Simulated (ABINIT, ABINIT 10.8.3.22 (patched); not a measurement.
# How the form of the self-energy moves the gap of BAs (F-43m)

How much does the gap of BAs (F-43m) depend on the approximation to the self-energy?

Main program and level: ABINIT 10.8.3.22 (patched build); LDA and many-body steps on it, plane waves.

**The experiments to reproduce.**

- Gap 2.02 eV: indirect gap from square root of absorption coefficient, average of three samples; transmission and reflection spectroscopy; 300 K; bulk crystal (CVT-grown platelets about 10 um thick) (“Optical properties of cubic boron arsenide”, 2019, arxiv:1911.04914).

- Gap 4.12 eV: direct gap from square of absorption coefficient, average of two samples; spectroscopic ellipsometry; 300 K; bulk crystal (CVT-grown opaque bulk crystals) (“Optical properties of cubic boron arsenide”, 2019, arxiv:1911.04914).

- Gap 1.82 eV: indirect optical gap from absorption edge; UV-visible absorption; 300 K; bulk crystal (single crystal grown by chemical vapor transport) (“Basic Physical Properties of Cubic Boron Arsenide”, 2019, arxiv:1911.11281).

### 1. Starting point

The structure is cubic, space group F-43m (No. 216). The conventional cell has a = 4.777 Å, b = 4.777 Å, c = 4.777 Å, α = 90.00°, β = 90.00°, γ = 90.00°. Nearest to B lie 4 As at 2.07 Å. As has 4 B at 2.07 Å nearest. Farther neighbours are not listed.

The cell and positions come from the Crystallography Open Database and are kept as given unless a step says otherwise.

### 2. Empty states on the mesh, 4×4×4 mesh, 50 bands

This step: ABINIT 10.8.3.22 (patched build); DFT, LDA, plane waves, norm-conserving pseudopotentials.

The sums over transitions need many empty states on a uniform mesh; this step solves for them.

run.abi reads:

```
acell 3*1.0 Angstrom
rprim 
  -0.000000000000 2.388500000000 2.388500000000
  2.388500000000 -0.000000000000 2.388500000000
  2.388500000000 2.388500000000 -0.000000000000
ntypat 2
znucl 5 33
natom 2
typat 1 2
xred 
  0.000000000000 0.000000000000 0.000000000000
  0.250000000000 0.250000000000 0.250000000000
pp_dirpath "pseudos"
pseudos "B.upf, As.upf"
ecut 34
ngkpt 4 4 4
nshiftk 1
shiftk 0 0 0
kptopt 1
chksymbreak 0
iscf -2
irdden 1
istwfk *1
nband 50
nbdbuf 4
tolwfr 1e-09
nstep 60
prtvol 0
indata_prefix "in"
outdata_prefix "out"
tmpdata_prefix "tmp"
```

Command:

```sh
$ abinit run.abi > log
```

Numbers of over 12 decimals in the logs are rounded to 6 here.

The program printed:

```text
.Version 10.8.3.22 of ABINIT. v10.8.2 released Aug 2026.

 Symmetries : space group F-4 3 m (#216); Bravais cF (face-center cubic)
[... echo of the input left out ...]
== DATASET  1 ==================================================================
-   mpi_nproc: 1, omp_nthreads: -1 (-1 if OMP is not activated)

--- !DatasetInfo
iteration_state: {dtset: 1, }
dimensions: {natom: 2, nkpt: 8, mband: 50, nsppol: 1, nspinor: 1, nspden: 1, mpw: 1807, }
cutoff_energies: {ecut:  34.0, pawecutdg:  -1.0, }
[...]
2.05885    2.05885    2.05885    2.23558    2.23558    2.23558    2.30225    2.33779
   2.33779    2.36246    2.36246    2.36246    2.36406    2.36406    2.38986    2.38986
   2.38986    2.43158
 prteigrs : prtvol=0 or 1, do not print more k-points.

== END DATASET(S) ==============================================================
================================================================================

 -outvars: echo values of variables after computation  --------
            nband          50
             nkpt           8
          spgroup         216
 [... the other variables as echoed above ...]

 Calculation completed.
```

It took 12 s on 1 MPI rank of Arm Neoverse V2, shared host; peak memory 0.07 GiB.

Numbers from this step:

| Property | Result |
| --- | --- |
| gap | 1.352 eV |
| k of the valence top | 0, 0, 0 |
| k of the conduction bottom | 0.5, 0.5, 0 |
| least direct gap | 3.265 eV |
| k points computed | 8 |
| lowest point of the top converged band, above the valence top | 56.5741 eV |

On this mesh the gap is 1.352 eV.

The density comes from a self-consistent run that is not shown.

### 3. Screening, 4×4×4 mesh, 46 bands, screening to 152.4 eV

The RPA dielectric matrix is built and inverted for each q.

This step: RPA screening on LDA, plane waves, norm-conserving pseudopotentials.

Changes to run.abi since step 2:

```diff
@@ -20,10 +20,11 @@
 chksymbreak 0
-iscf -2
-irdden 1
 istwfk *1
-nband 50
-nbdbuf 4
-tolwfr 1e-09
-nstep 60
-prtvol 0
+occopt 1
+irdwfk 1
+optdriver 3
+nband 46
+ecuteps 5.6
+inclvkb 2
+awtr 1
+symchi 1
 indata_prefix "in"
```

Command:

```sh
$ abinit run.abi > log
```

The program printed:

```text
.Version 10.8.3.22 of ABINIT. v10.8.2 released Aug 2026.

 Symmetries : space group F-4 3 m (#216); Bravais cF (face-center cubic)
[... echo of the input left out ...]
== DATASET  1 ==================================================================
-   mpi_nproc: 1, omp_nthreads: -1 (-1 if OMP is not activated)

--- !DatasetInfo
iteration_state: {dtset: 1, }
dimensions: {natom: 2, nkpt: 8, mband: 46, nsppol: 1, nspinor: 1, nspden: 1, mpw: 1807, }
cutoff_energies: {ecut:  34.0, pawecutdg:  -1.0, }
electrons: {nelect:   1.80000000E+01, charge:   0.00000000E+00, occopt:   1.00000000E+00, tsmear:   1.00000000E-02, }

 SCREENING: Calculation of the susceptibility and dielectric matrices

 Based on a program developped by R.W. Godby, V. Olevano, G. Onida, and L. Reining.
 Incorporated in ABINIT by V. Olevano, G.-M. Rignanese, and M. Torrent.
.Using double precision arithmetic ; gwpc =  8

[... cell and pseudopotentials left out ...]
--------------------------------------------------------------------------------

 ==== K-mesh for the wavefunctions ====
 Number of points in the irreducible wedge :     8
[... list of points left out ...]
 Together with 24 symmetry operations and time-reversal symmetry
 yields    64 points in the full Brillouin Zone.

 ==== Q-mesh for the screening function ====
 Number of points in the irreducible wedge :     8
[... list of points left out ...]
 Together with 24 symmetry operations and time-reversal symmetry
 yields    64 points in the full Brillouin Zone.

 setmesh: FFT mesh size selected  =    24x   24x   24
          total number of points  =        13824

 vcoul_init : cutoff-mode = AUXILIARY_FUNCTION
 q-points for optical limit:   1
     1)      0.000010    0.000020    0.000030

- screening: taking advantage of time-reversal symmetry
- Maximum band index for partially occupied states nbvw = 9
- Remaining bands to be divided among processors   nbcw = 37
- Number of bands treated by each node ~37

 Number of electrons calculated from density =   18.0000; Expected =   18.0000
 average of density, n =  0.097875
 r_s =    1.3461
 omega_plasma =   30.1780 [eV]

 calculating chi0 at frequencies [eV] :
  1    0.000000E+00    0.000000E+00
  2    0.000000E+00    3.017802E+01

--------------------------------------------------------------------------------
  q-point number  1        q = ( 0.000000, 0.000000, 0.000000) [r.l.u.]
--------------------------------------------------------------------------------
[... chi0 elements left out ...]
 For q-point:  0.000010 0.000020 0.000030
  dielectric constant =  14.1085
  dielectric constant without local fields =  15.4676

  Average fulfillment of the sum rule on Im[epsilon] for q-point    1 :     47.20  [%]
[... wings left out ...]
  q-point number  2        q = ( 0.250000, 0.000000, 0.000000) [r.l.u.]
--------------------------------------------------------------------------------
[... chi0 elements left out ...]
  Average fulfillment of the sum rule on Im[epsilon] for q-point    2 :     60.28  [%]

 [... 6 further q-points ...]
```

It took 11 s on 1 MPI rank; peak memory 0.15 GiB.

Numbers from this step:

* ε∞ with local fields, on this mesh, along the program's q direction: 14.11
* the same without local fields: 15.47
* plasma frequency: 30.18 eV
* plane waves in the screening matrix: 113

Local fields lower ε∞ by 9 %. On a Γ-centred mesh this coarse the value itself is usually too large, while a short band sum pulls it down.

### 4. G0W0, Godby-Needs plasmon pole

The self-energy is evaluated for the states that the input lists, and the levels follow from it, in one-shot runs by the linearised quasiparticle equation.

This step: G0W0 on LDA, plane waves, norm-conserving pseudopotentials.

Changes to run.abi since step 3:

```diff
@@ -23,8 +23,17 @@
 irdwfk 1
-optdriver 3
+optdriver 4
 nband 46
+gwcalctyp 0
+ecutsigx 34
+symsigma 1
+nkptgw 2
+kptgw 
+  0.0000000000 0.0000000000 0.0000000000
+  0.5000000000 0.5000000000 0.0000000000
+bdgw 
+  7 12
+  8 11
 ecuteps 5.6
-inclvkb 2
-awtr 1
-symchi 1
+irdscr 1
+ppmodel 1
 indata_prefix "in"
```

Command:

```sh
$ abinit run.abi > log
```

The program printed:

```text
.Version 10.8.3.22 of ABINIT. v10.8.2 released Aug 2026.

 Symmetries : space group F-4 3 m (#216); Bravais cF (face-center cubic)
[... echo of the input left out ...]
== DATASET  1 ==================================================================
-   mpi_nproc: 1, omp_nthreads: -1 (-1 if OMP is not activated)

--- !DatasetInfo
iteration_state: {dtset: 1, }
dimensions: {natom: 2, nkpt: 8, mband: 46, nsppol: 1, nspinor: 1, nspden: 1, mpw: 1807, }
cutoff_energies: {ecut:  34.0, pawecutdg:  -1.0, }
electrons: {nelect:   1.80000000E+01, charge:   0.00000000E+00, occopt:   1.00000000E+00, tsmear:   1.00000000E-02, }

 SIGMA: Calculation of the GW corrections

 Based on a program developped by R.W. Godby, V. Olevano, G. Onida, and L. Reining.
 Incorporated in ABINIT by V. Olevano, G.-M. Rignanese, and M. Torrent.
.Using double precision arithmetic ; gwpc =  8

[... cell and pseudopotentials left out ...]
--------------------------------------------------------------------------------

 ==== K-mesh for the wavefunctions ====
 Number of points in the irreducible wedge :     8
[... list of points left out ...]
 Together with 24 symmetry operations and time-reversal symmetry
 yields    64 points in the full Brillouin Zone.

 ==== Q-mesh for screening function ====
 Number of points in the irreducible wedge :     8
[... list of points left out ...]
 Together with 24 symmetry operations and time-reversal symmetry
 yields    64 points in the full Brillouin Zone.

 vcoul_init : cutoff-mode = AUXILIARY_FUNCTION
 q-points for optical limit:   1
     1)      0.000010    0.000020    0.000030
 setmesh: FFT mesh size selected  =    36x   36x   36
          total number of points  =        46656

 Number of electrons calculated from density =   18.0000; Expected =   18.0000
 average of density, n =  0.097875
 r_s =    1.3461
 omega_plasma =   30.1780 [eV]

 === KS Band Gaps ===
  >>>> For spin  1
   Minimum direct gap =   3.2646 [eV], located at k-point      :   0.0000  0.0000  0.0000
   Fundamental gap    =   1.3515 [eV], Top of valence bands at :   0.0000  0.0000  0.0000
                                       Bottom of conduction at :   0.5000  0.5000  0.0000
 SIGMA fundamental parameters:
 PLASMON POLE MODEL  1
 number of plane-waves for SigmaX                 1807
 number of plane-waves for SigmaC and W            113
 number of plane-waves for wavefunctions          1807
 number of bands                                    46
 number of independent spin polarizations            1
 number of spinorial components                      1
 number of k-points in IBZ                           8
 number of q-points in IBZ                           8
 number of symmetry operations                      24
 number of k-points in BZ                           64
 number of q-points in BZ                           64
 number of frequencies for dSigma/dE                 9
 frequency step for dSigma/dE [eV]                0.25
 number of omega for Sigma on real axis              0
 max omega for Sigma on real axis  [eV]           0.00
 zcut for avoiding poles [eV]                     0.10

 EPSILON^-1 parameters (SCR file):
 dimension of the eps^-1 matrix on file            113
 dimension of the eps^-1 matrix used               113
 number of plane-waves for wavefunctions          1807
 number of bands                                    46
 number of q-points in IBZ                           8
 number of frequencies                               2
 number of real frequencies                          1
 number of imag frequencies                          1

 matrix elements of self-energy operator (all in [eV])

 Perturbative Calculation

--- !SelfEnergy_ee
iteration_state: {dtset: 1, }
kpoint     : [   0.000,    0.000,    0.000, ]
spin       : 1
KS_gap     :    3.265
QP_gap     :    4.106
Delta_QP_KS:    0.841
data: !SigmaeeData |
     Band     E0 <VxcDFT>   SigX SigC(E0)      Z dSigC/dE  Sig(E)    E-E0       E
        7   6.440 -13.886 -15.788   1.458   0.805  -0.241 -14.244  -0.358   6.082
        8   6.440 -13.886 -15.788   1.458   0.805  -0.241 -14.244  -0.358   6.082
        9   6.440 -13.886 -15.788   1.458   0.805  -0.241 -14.244  -0.358   6.082
       10   9.705 -12.825  -8.273  -3.955   0.809  -0.237 -12.342   0.483  10.188
       11   9.705 -12.825  -8.273  -3.955   0.809  -0.237 -12.342   0.483  10.188
       12   9.705 -12.825  -8.273  -3.955   0.809  -0.237 -12.342   0.483  10.188

--- !SelfEnergy_ee
iteration_state: {dtset: 1, }
kpoint     : [   0.500,    0.500,    0.000, ]
spin       : 1
KS_gap     :    5.421
QP_gap     :    6.647
Delta_QP_KS:    1.226
data: !SigmaeeData |
     Band     E0 <VxcDFT>   SigX SigC(E0)      Z dSigC/dE  Sig(E)    E-E0       E
        8   2.371 -12.908 -16.448   2.718   0.790  -0.266 -13.557  -0.649   1.722
        9   2.371 -12.908 -16.448   2.718   0.790  -0.266 -13.557  -0.649   1.722
       10   7.792 -11.361  -6.620  -4.037   0.819  -0.221 -10.784   0.577   8.369
       11   7.889 -11.104  -6.492  -4.011   0.816  -0.225 -10.614   0.490   8.380

== END DATASET(S) ==============================================================
================================================================================

 -outvars: echo values of variables after computation  --------
           etotal      0.0000000000E+00
            nband          46
             nkpt           8
          spgroup         216
 [... the other variables as echoed above ...]

 Calculation completed.
```

Wall time 4.5 s (1 MPI rank); peak memory 0.15 GiB.

Numbers from this step:

- G0W0 gap on the points computed: 2.287 eV
- starting gap on the mesh: 1.352 eV
- k of the valence top: 0, 0, 0
- k of the conduction bottom: 0.5, 0.5, 0
- Z at the valence top: 0.805
- Z at the conduction bottom: 0.819
- least direct G0W0 gap on the computed points: 4.106 eV

The gap on the mesh goes from 1.35 eV to 2.29 eV, a correction of +0.94 eV.

### 5. G0W0, Hybertsen-Louie plasmon pole

Changes to run.abi since step 4:

```diff
@@ -37,3 +37,3 @@
 irdscr 1
-ppmodel 1
+ppmodel 2
 indata_prefix "in"
```

Command:

```sh
$ abinit run.abi > log
```

The program printed:

```text
.Version 10.8.3.22 of ABINIT. v10.8.2 released Aug 2026.

 Symmetries : space group F-4 3 m (#216); Bravais cF (face-center cubic)
[... echo of the input left out ...]
== DATASET  1 ==================================================================
-   mpi_nproc: 1, omp_nthreads: -1 (-1 if OMP is not activated)

--- !DatasetInfo
iteration_state: {dtset: 1, }
dimensions: {natom: 2, nkpt: 8, mband: 46, nsppol: 1, nspinor: 1, nspden: 1, mpw: 1807, }
cutoff_energies: {ecut:  34.0, pawecutdg:  -1.0, }
electrons: {nelect:   1.80000000E+01, charge:   0.00000000E+00, occopt:   1.00000000E+00, tsmear:   1.00000000E-02, }

 SIGMA: Calculation of the GW corrections

 Based on a program developped by R.W. Godby, V. Olevano, G. Onida, and L. Reining.
 Incorporated in ABINIT by V. Olevano, G.-M. Rignanese, and M. Torrent.
.Using double precision arithmetic ; gwpc =  8

[... cell and pseudopotentials left out ...]
--------------------------------------------------------------------------------

 ==== K-mesh for the wavefunctions ====
 Number of points in the irreducible wedge :     8
[... list of points left out ...]
 Together with 24 symmetry operations and time-reversal symmetry
 yields    64 points in the full Brillouin Zone.

 ==== Q-mesh for screening function ====
 Number of points in the irreducible wedge :     8
[... list of points left out ...]
 Together with 24 symmetry operations and time-reversal symmetry
 yields    64 points in the full Brillouin Zone.

 vcoul_init : cutoff-mode = AUXILIARY_FUNCTION
 q-points for optical limit:   1
     1)      0.000010    0.000020    0.000030
 setmesh: FFT mesh size selected  =    36x   36x   36
          total number of points  =        46656

 Number of electrons calculated from density =   18.0000; Expected =   18.0000
[...]
number of omega for Sigma on real axis              0
 max omega for Sigma on real axis  [eV]           0.00
 zcut for avoiding poles [eV]                     0.10

 EPSILON^-1 parameters (SCR file):
 dimension of the eps^-1 matrix on file            113
 dimension of the eps^-1 matrix used               113
 number of plane-waves for wavefunctions          1807
 number of bands                                    46
 number of q-points in IBZ                           8
 number of frequencies                               2
 number of real frequencies                          1
 number of imag frequencies                          1

 matrix elements of self-energy operator (all in [eV])

 Perturbative Calculation

--- !SelfEnergy_ee
iteration_state: {dtset: 1, }
kpoint     : [   0.000,    0.000,    0.000, ]
spin       : 1
KS_gap     :    3.265
QP_gap     :    4.230
Delta_QP_KS:    0.966
data: !SigmaeeData |
     Band     E0 <VxcDFT>   SigX SigC(E0)      Z dSigC/dE  Sig(E)    E-E0       E
        7   6.440 -13.886 -15.788   1.135   0.855  -0.169 -14.542  -0.657   5.784
        8   6.440 -13.886 -15.788   1.135   0.855  -0.169 -14.542  -0.657   5.784
        9   6.440 -13.886 -15.788   1.135   0.855  -0.169 -14.542  -0.657   5.784
[...]
--- !SelfEnergy_ee
iteration_state: {dtset: 1, }
kpoint     : [   0.500,    0.500,    0.000, ]
spin       : 1
KS_gap     :    5.421
QP_gap     :    6.782
Delta_QP_KS:    1.361
data: !SigmaeeData |
     Band     E0 <VxcDFT>   SigX SigC(E0)      Z dSigC/dE  Sig(E)    E-E0       E
[...]
10   7.792 -11.361  -6.620  -4.388   0.861  -0.161 -11.056   0.304   8.096
       11   7.889 -11.104  -6.492  -4.314   0.860  -0.163 -10.848   0.256   8.145

== END DATASET(S) ==============================================================
================================================================================

 -outvars: echo values of variables after computation  --------
           etotal      0.0000000000E+00
            nband          46
             nkpt           8
          spgroup         216
 [... the other variables as echoed above ...]

 Calculation completed.
```

The job ended after 4.9 s (1 MPI rank; peak memory 0.15 GiB).

Numbers from this step:

| Quantity | Value |
| --- | --- |
| G0W0 gap on the points computed | 2.312 eV |
| starting gap on the mesh | 1.352 eV |
| k of the valence top | 0, 0, 0 |
| k of the conduction bottom | 0.5, 0.5, 0 |
| Z at the valence top | 0.855 |
| Z at the conduction bottom | 0.861 |
| least direct G0W0 gap on the computed points | 4.230 eV |

Against G0W0 in ABINIT (4×4×4 mesh, 46 bands, screening to 152.4 eV, Godby-Needs plasmon pole), the gap moves by +0.025 eV.

### 6. G0W0, von der Linden-Horsch plasmon pole

Changes to run.abi since step 5:

```diff
@@ -37,3 +37,3 @@
 irdscr 1
-ppmodel 2
+ppmodel 3
 indata_prefix "in"
```

Command:

```sh
$ abinit run.abi > log
```

The program printed:

```text
.Version 10.8.3.22 of ABINIT. v10.8.2 released Aug 2026.

 Symmetries : space group F-4 3 m (#216); Bravais cF (face-center cubic)
[... echo of the input left out ...]
== DATASET  1 ==================================================================
-   mpi_nproc: 1, omp_nthreads: -1 (-1 if OMP is not activated)

--- !DatasetInfo
iteration_state: {dtset: 1, }
dimensions: {natom: 2, nkpt: 8, mband: 46, nsppol: 1, nspinor: 1, nspden: 1, mpw: 1807, }
cutoff_energies: {ecut:  34.0, pawecutdg:  -1.0, }
[...]
Band     E0 <VxcDFT>   SigX SigC(E0)      Z dSigC/dE  Sig(E)    E-E0       E
[...]
10   7.792 -11.361  -6.620  -4.463   0.866  -0.155 -11.120   0.241   8.033
       11   7.889 -11.104  -6.492  -4.421   0.864  -0.157 -10.939   0.165   8.054

== END DATASET(S) ==============================================================
================================================================================

 -outvars: echo values of variables after computation  --------
           etotal      0.0000000000E+00
            nband          46
             nkpt           8
          spgroup         216
 [... the other variables as echoed above ...]

 Calculation completed.
```

It took 3 s on 1 MPI rank; peak memory 0.15 GiB.

Numbers from this step:

| Item | Value |
| --- | --- |
| G0W0 gap on the points computed | 2.290 eV |
| starting gap on the mesh | 1.352 eV |
| k of the valence top | 0, 0, 0 |
| k of the conduction bottom | 0.5, 0.5, 0 |
| least direct G0W0 gap on the computed points | 4.212 eV |

Against G0W0 in ABINIT (4×4×4 mesh, 46 bands, screening to 152.4 eV, Godby-Needs plasmon pole), the gap moves by +0.003 eV.

(Part 1 of 3 ends here.)

[Paths, hosts, dates, memory and timing lines, banners, echoed tables and standing remarks are left out of the program output.]

[Logs are printed without paths, hosts, clocks, repeated set-up lines and the standing remarks that a program may print on its own settings, such as how far it seeks lower states.]

[Runs of the session that timed out or met a known fault of the program may be left out.]

[Hosts, paths, dates, database ids (printed as entryN), source tags and the programs' standing remarks are cut or masked in the printed files.]

[G0W0 gaps are taken among the corrected bands and points alone; a level outside them can change the order at an edge.]

[Where the unnamed code stands beside ABINIT at settings called matched, ABINIT's density can come from a denser mesh and the files from another edition; pairs whose starting gaps differed by over 0.03 eV were left out, so agreement reads better than it is.]
